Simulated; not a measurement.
# How cost and error scale: Pnnm (COD entry) AlH3, size series (96 atoms) repeated

How do plane waves and support functions scale when Pnnm (COD entry) AlH3, size series (96 atoms) is repeated?

Program: an electronic-structure code. Level of theory: Kohn-Sham DFT, PBE, PAW (set soft_2), plane waves. Results are calculated unless marked as measured.

Report form: the programs' logs are mostly left out.

**1. The structure**

The cell holds 96 atoms: 24 Al and 72 H. Cell: a = 10.761 Å, b = 7.356 Å, c = 11.550 Å, α = 90.0°, β = 90.0°, γ = 90.0°. It derives from AlH3 (Pnnm, COD entry), repeated 2×1×2. Pnnm (COD entry) AlH3 (cell 5.381, 7.356, 5.775, 90, 90, 90), 2 x 1 x 2 conventional cells; ideal positions.

**2. Plane waves, typed cell on a dense mesh**

The typed cell on a k-mesh is the yardstick: it samples like Γ on the cell repeated as often as the mesh has points along each axis. Its own convergence isn't tested.

Input file input.yaml:

```yaml
crystal:
  lattice:
    - [10.7612, 0.0, 0.0]
    - [0.0, 7.3555, 0.0]
    - [0.0, 0.0, 11.5502]
  atoms:
    - { symbol: Al, position: [0.0, 0.0, 0.25] }
    - { symbol: Al, position: [0.25, 0.5, 0.0] }
    - { symbol: Al, position: [0.39371, 0.08486, 0.0] }
    - { symbol: Al, position: [0.10629, 0.91514, 0.0] }
    - { symbol: Al, position: [0.35629, 0.58486, 0.25] }
    - { symbol: Al, position: [0.14371, 0.41514, 0.25] }
    - { symbol: H, position: [0.0, 0.5, 0.25] }
    - { symbol: H, position: [0.25, 0.0, 0.0] }
    - { symbol: H, position: [0.3811, 0.0777, 0.1544] }
    - { symbol: H, position: [0.1189, 0.9223, 0.1544] }
    - { symbol: H, position: [0.3689, 0.5777, 0.0956] }
    - { symbol: H, position: [0.1311, 0.4223, 0.0956] }
    - { symbol: H, position: [0.1189, 0.9223, 0.3456] }
    - { symbol: H, position: [0.3811, 0.0777, 0.3456] }
    - { symbol: H, position: [0.1311, 0.4223, 0.4044] }
    - { symbol: H, position: [0.3689, 0.5777, 0.4044] }
    - { symbol: H, position: [0.0468, 0.1302, 0.0] }
    - { symbol: H, position: [0.4532, 0.8698, 0.0] }
    - { symbol: H, position: [0.2032, 0.6302, 0.25] }
    - { symbol: H, position: [0.2968, 0.3698, 0.25] }
    - { symbol: H, position: [0.3125, 0.2775, 0.0] }
    - { symbol: H, position: [0.1875, 0.7225, 0.0] }
    - { symbol: H, position: [0.4375, 0.7775, 0.25] }
    - { symbol: H, position: [0.0625, 0.2225, 0.25] }
    - { symbol: Al, position: [0.0, 0.0, 0.75] }
    - { symbol: Al, position: [0.25, 0.5, 0.5] }
    - { symbol: Al, position: [0.39371, 0.08486, 0.5] }
    - { symbol: Al, position: [0.10629, 0.91514, 0.5] }
    - { symbol: Al, position: [0.35629, 0.58486, 0.75] }
    - { symbol: Al, position: [0.14371, 0.41514, 0.75] }
    - { symbol: H, position: [0.0, 0.5, 0.75] }
    - { symbol: H, position: [0.25, 0.0, 0.5] }
    - { symbol: H, position: [0.3811, 0.0777, 0.6544] }
    - { symbol: H, position: [0.1189, 0.9223, 0.6544] }
    - { symbol: H, position: [0.3689, 0.5777, 0.5956] }
    - { symbol: H, position: [0.1311, 0.4223, 0.5956] }
    - { symbol: H, position: [0.1189, 0.9223, 0.8456] }
    - { symbol: H, position: [0.3811, 0.0777, 0.8456] }
    - { symbol: H, position: [0.1311, 0.4223, 0.9044] }
    - { symbol: H, position: [0.3689, 0.5777, 0.9044] }
    - { symbol: H, position: [0.0468, 0.1302, 0.5] }
    - { symbol: H, position: [0.4532, 0.8698, 0.5] }
    - { symbol: H, position: [0.2032, 0.6302, 0.75] }
    - { symbol: H, position: [0.2968, 0.3698, 0.75] }
    - { symbol: H, position: [0.3125, 0.2775, 0.5] }
    - { symbol: H, position: [0.1875, 0.7225, 0.5] }
    - { symbol: H, position: [0.4375, 0.7775, 0.75] }
    - { symbol: H, position: [0.0625, 0.2225, 0.75] }
    - { symbol: Al, position: [0.5, 0.0, 0.25] }
    - { symbol: Al, position: [0.75, 0.5, 0.0] }
    - { symbol: Al, position: [0.89371, 0.08486, 0.0] }
    - { symbol: Al, position: [0.60629, 0.91514, 0.0] }
    - { symbol: Al, position: [0.85629, 0.58486, 0.25] }
    - { symbol: Al, position: [0.64371, 0.41514, 0.25] }
    - { symbol: H, position: [0.5, 0.5, 0.25] }
    - { symbol: H, position: [0.75, 0.0, 0.0] }
    - { symbol: H, position: [0.8811, 0.0777, 0.1544] }
    - { symbol: H, position: [0.6189, 0.9223, 0.1544] }
    - { symbol: H, position: [0.8689, 0.5777, 0.0956] }
    - { symbol: H, position: [0.6311, 0.4223, 0.0956] }
    - { symbol: H, position: [0.6189, 0.9223, 0.3456] }
    - { symbol: H, position: [0.8811, 0.0777, 0.3456] }
    - { symbol: H, position: [0.6311, 0.4223, 0.4044] }
    - { symbol: H, position: [0.8689, 0.5777, 0.4044] }
    - { symbol: H, position: [0.5468, 0.1302, 0.0] }
    - { symbol: H, position: [0.9532, 0.8698, 0.0] }
    - { symbol: H, position: [0.7032, 0.6302, 0.25] }
    - { symbol: H, position: [0.7968, 0.3698, 0.25] }
    - { symbol: H, position: [0.8125, 0.2775, 0.0] }
    - { symbol: H, position: [0.6875, 0.7225, 0.0] }
    - { symbol: H, position: [0.9375, 0.7775, 0.25] }
    - { symbol: H, position: [0.5625, 0.2225, 0.25] }
    - { symbol: Al, position: [0.5, 0.0, 0.75] }
    - { symbol: Al, position: [0.75, 0.5, 0.5] }
    - { symbol: Al, position: [0.89371, 0.08486, 0.5] }
    - { symbol: Al, position: [0.60629, 0.91514, 0.5] }
    - { symbol: Al, position: [0.85629, 0.58486, 0.75] }
    - { symbol: Al, position: [0.64371, 0.41514, 0.75] }
    [... 12 atom lines left out ...]
    - { symbol: H, position: [0.7032, 0.6302, 0.75] }
    - { symbol: H, position: [0.7968, 0.3698, 0.75] }
    - { symbol: H, position: [0.8125, 0.2775, 0.5] }
    - { symbol: H, position: [0.6875, 0.7225, 0.5] }
    - { symbol: H, position: [0.9375, 0.7775, 0.75] }
    - { symbol: H, position: [0.5625, 0.2225, 0.75] }
kpoints:
  mp_grid: { grid: [2, 4, 2] }
hamiltonian:
  xc: pbe
scf:
  occupations: { method: gaussian, width: 0.025 }
output:
  forces: true
  stress: true
  populations: true
  dos:
    method: { smearing: { sigma: 0.15 } }
    de: 0.1
    projected: { site_lists: { Al: [Al], H: [H] } }
  eigenvalues: true
```

Command:

```bash
$ dft run input.yaml --threads 8 --pin off --max-ram 15872MiB --backend cpu --events-out ev --progress --plain --runs-dir out
```

Elapsed: 31 s, on 8 threads of Arm Neoverse V2, shared host; peak memory 6.6 GiB; 3.9 min of CPU time.

Numbers from this run:

```
free energy                                      : -14039.2438 eV
free energy per atom                             : -146.2421 eV/atom
SCF cycles                                       : 7
pressure                                         : 0.1873 GPa
r.m.s. force component                           : 0.3618 eV/Å
longest force                                    : 0.7546 eV/Å
Fermi energy                                     : 2.288 eV
gap (highest filled to lowest empty level) : 3.037 eV
spilling of the projection                       : 0.01207
```

The r.m.s. force component of 0.36 eV/Å sets the scale for the differences below.

**3. Plane waves, 96 atoms**

The typed cell is solved at Γ alone, the coarsest sampling of the series.

input.yaml, the sections that differ from step 2:

```yaml
kpoints:
  mp_grid: { grid: [1, 1, 1] }
output:
  forces: true
  eigenvalues: true
# crystal, hamiltonian, scf: as in step 2
```

It took 1.3 s on 8 threads; peak memory 0.78 GiB; 8.2 s of CPU time.

The energy lies 12.2 meV/atom above the dense-mesh reference.

**4. Support functions, 96 atoms**

The typed cell is solved at Γ alone, now in support functions.

This step: Kohn-Sham DFT, PBE, PAW (set soft_2), localised support functions (medium).

input.yaml, as its differences from that of step 3:

```diff
@@ -13,2 +13,4 @@
   occupations: { method: gaussian, width: 0.025 }
+  eigensolver: { kind: { support_functions: { accuracy: medium } } }
+  max_iter: 150
 output:
```

Run time: 12 s. Hardware: 8 threads; peak memory 1.4 GiB; 89 s of CPU time.

The program notes that the band table was not solved further than the SCF left it and it switched symmetry off.

It converged in 9 SCF cycles; the log is left out.

The energy lies 10.4 meV/atom above the dense-mesh reference, and 1.8 meV/atom below plane waves of the same size, an offset between the two bases that leaves the sampling error alike.

**5. Plane waves, 192 atoms**

The cell is repeated and solved at Γ in plane waves, whose cost grows towards the cube of the size.

This step: Kohn-Sham DFT, PBE, PAW (set soft_2), plane waves.

input.yaml, the sections that differ from step 4:

```yaml
crystal:
  lattice:
    - [10.7612, 0.0, 0.0]
    - [0.0, 7.3555, 0.0]
    - [0.0, 0.0, 11.5502]
  atoms:
    [... the 96 atom lines of step 2 ...]
  supercell: [1, 2, 1]
scf:
  occupations: { method: gaussian, width: 0.025 }
# kpoints, hamiltonian, output: as in step 4
```

It took 4.8 s on 8 threads; peak memory 1.9 GiB.

It converged in 7 SCF cycles; the log is left out.

The energy lies 4.17 meV/atom above the dense-mesh reference.

**6. Support functions, 192 atoms**

The repeated cell is solved at Γ in support functions.

This step: Kohn-Sham DFT, PBE, PAW (set soft_2), localised support functions (medium).

input.yaml, as its differences from that of step 5:

```diff
@@ -14,2 +14,4 @@
   occupations: { method: gaussian, width: 0.025 }
+  eigensolver: { kind: { support_functions: { accuracy: medium } } }
+  max_iter: 150
 output:
```

The job ended after 23 s (8 threads; peak memory 2.6 GiB).

It converged in 9 SCF cycles; the log is left out.

The energy lies 2.33 meV/atom above the dense-mesh reference, and 1.8 meV/atom below plane waves of the same size, an offset between the two bases that leaves the sampling error alike.

**7. Support functions, 1152 atoms**

input.yaml, as its differences from that of step 6:

```diff
@@ -7,3 +7,3 @@
     [... the 96 atom lines of step 2 ...]
-  supercell: [1, 2, 1]
+  supercell: [2, 3, 2]
 kpoints:
```

Elapsed: 4.8 min, on 8 threads; peak memory 11 GiB; 37 min of CPU time.

It converged in 11 SCF cycles; the log is left out.

The energy lies 1.81 meV/atom below the dense-mesh reference.

**8. Truncated density matrix, 1152 atoms**

Cutting the density matrix at a range is meant to remove the step that grows fastest with size; it needs a cell with a gap.

This step: Kohn-Sham DFT, PBE, PAW (set soft_2), localised support functions (medium), truncated density matrix.

input.yaml, the sections that differ from step 7:

```yaml
scf:
  occupations: { method: gaussian, width: 0.025 }
  eigensolver:
    kind:
      support_functions: { accuracy: medium, density_matrix: { truncated: {} } }
    mixed_precision: true
  max_iter: 150
output:
  forces: true
# crystal, kpoints, hamiltonian: as in step 7
```

Run time: 14 min. Hardware: 8 threads; peak memory 14 GiB; 1.8 h of CPU time.

The program notes that the search for missed states was only partial.

The energy lies 1.81 meV/atom below the dense-mesh reference.

**9. Cost and error against size**

Differences are against the typed cell on a 2×4×2 mesh, which samples like Γ on 1536 atoms (r.m.s. force component 0.362 eV/Å, gap 3.04 eV). Every repeated cell is solved at Γ, and forces are averaged over the copies of each atom. Hardware: 8 threads of Arm Neoverse V2, shared host.

| atoms | repeats | basis | Δ force, r.m.s. (meV/Å) | Δ energy (meV/atom) | less plane waves of the same size (meV/atom) | gap (eV) | spread among copies (meV/Å) | SCF cycles | time | host memory (GiB) |
| --- | --- | --- | --- | --- | --- | --- | --- | --- | --- | --- |
| 96 | 1×1×1 | plane waves | 25.6 | 12.2 | - | 3.24 | - | 7 | 1.3 s | 0.78 |
| 96 | 1×1×1 | support functions | 25.5 | 10.4 | -1.8 | 3.24 | - | 9 | 12 s | 1.4 |
| 192 | 1×2×1 | plane waves | 7.37 | 4.17 | - | 3.09 | 0 | 7 | 4.8 s | 1.9 |
| 192 | 1×2×1 | support functions | 7.30 | 2.33 | -1.8 | 3.09 | 0 | 9 | 23 s | 2.6 |
| 1152 | 2×3×2 | support functions | 0.589 | -1.81 | - | 3.04 | 0.10 | 11 | 4.8 min | 11 |
| 1152 | 2×3×2 | truncated density matrix | 0.64 | -1.81 | - | - | 0.12 | 10 | 14 min | 14 |

**10. The reference in detail**

With the settings judged, the reference run is read for its physics.

Length of the force by element:

| element | coordination | atoms | mean length of the force (eV/Å) | spread | least | most |
| --- | --- | --- | --- | --- | --- | --- |
| Al | all | 24 | 0.397 | 0.281 | 0 | 0.595 |
| H | all | 72 | 0.627 | 0.226 | 0 | 0.755 |

Löwdin charges by element (they lack the spilled electrons, 0.018 e an atom on average):

| element | coordination | atoms | mean charge (e) | spread | least | most |
| --- | --- | --- | --- | --- | --- | --- |
| Al | all | 24 | 0.700 | 0.0019 | 0.697 | 0.701 |
| H | all | 72 | -0.209 | 0.0313 | -0.265 | -0.185 |

States in the cell by windows of 1 eV, zero at the Fermi level; the larger projections on atomic orbitals stand beside the total:

| from (eV) | to (eV) | total | H s | Al p | Al s |
| --- | --- | --- | --- | --- | --- |
| -12 | -11 | 0.0 | 0.0 | 0.0 | 0.0 |
| -11 | -10 | 1.8 | 0.9 | 0.2 | 0.6 |
| -10 | -9 | 12.9 | 6.2 | 2.2 | 4.2 |
| -9 | -8 | 4.1 | 1.9 | 1.0 | 1.1 |
| -8 | -7 | 13.8 | 6.8 | 3.4 | 3.4 |
| -7 | -6 | 12.6 | 6.4 | 3.5 | 2.6 |
| -6 | -5 | 18.1 | 9.5 | 7.3 | 1.1 |
| -5 | -4 | 27.1 | 15.5 | 10.6 | 0.7 |
| -4 | -3 | 22.6 | 14.9 | 6.5 | 1.0 |
| -3 | -2 | 26.3 | 20.6 | 4.6 | 0.8 |
| -2 | -1 | 4.8 | 4.3 | 0.4 | 0.1 |
| -1 | 1 | 0.0 | 0.0 | 0.0 | 0.0 |
| 1 | 2 | 3.9 | 0.5 | 1.0 | 2.2 |
| 2 | 3 | 16.6 | 2.0 | 5.3 | 8.2 |
| 3 | 4 | 24.8 | 3.3 | 9.3 | 4.7 |
| 4 | 5 | 25.7 | 3.3 | 11.6 | 2.6 |

The levels nearest the highest filled one (over half full), pooled over k-points and spins:

| level less the highest filled one (eV) | occupation |
| --- | --- |
| -0.0978 | 2 |
| -0.0978 | 2 |
| -0.0879 | 2 |
| -0.0879 | 2 |
| 0 | 2 |
| 0 | 2 |
| 3.04 | 0 |
| 3.04 | 0 |
| 3.09 | 0 |
| 3.09 | 0 |
| 3.11 | 0 |
| 3.22 | 0 |

Mean Löwdin charges: Al +0.70, H -0.21 e (they miss 1.2 % of the electrons, so they add up to more than the cell's charge). The largest share in the top eV of filled states is H s (85 % of the projected weight), and in the lowest eV of empty states Al s (57 % of the projected weight).

**11. Results**

```
free energy per atom                             : -146.2421 eV/atom
density                                          : 1.308 g/cm³
pressure                                         : 0.1873 GPa
r.m.s. force component                           : 0.3618 eV/Å
gap (highest filled to lowest empty level) : 3.037 eV
wall time of the 7 DFT runs                      : 20 min
```

**Reading.** Repeating the cell at Γ samples more k-points: in plane waves the energy difference from the dense mesh goes from 12.2 meV/atom at 96 atoms to 4.17 at 192, and the force difference from 26 to 7.4 meV/Å; the gap goes from 3.24 to 3.09 eV. At 1152 atoms truncation (run in mixed precision) changes the energy by +0.0008 meV/atom and takes 2.8 times the time of the full density matrix. At equal size the support functions lie 1.8 meV/atom below plane waves, likely because their grid holds more waves than 420 eV; no run tests this. At the largest size the support functions' forces differ from the reference by 0.16 % of the r.m.s. force, which holds the difference of sampling between the two as well as that of the basis. In some support-function runs the search for missed states was left out or partial. Plane waves may use the symmetry of this cell, which the support-function runs switch off.

Between filled and empty levels lie 3.04 eV (on the run's k-points); a semilocal functional tends to put such gaps too low.

**Limits.** The geometry starts from published positions and isn't relaxed at this level: its force components are 0.36 eV/Å r.m.s. The stress is far from hydrostatic: its diagonal is -1.1, 4.2, -2.5 GPa, compression counted positive.

[Logs are printed without paths, hosts, clocks, repeated set-up lines and the standing remarks that a program may print on its own settings, such as how far it seeks lower states.]

[Hosts, paths, dates, database ids (printed as entryN), source tags and the programs' standing remarks are cut or masked in the printed files.]
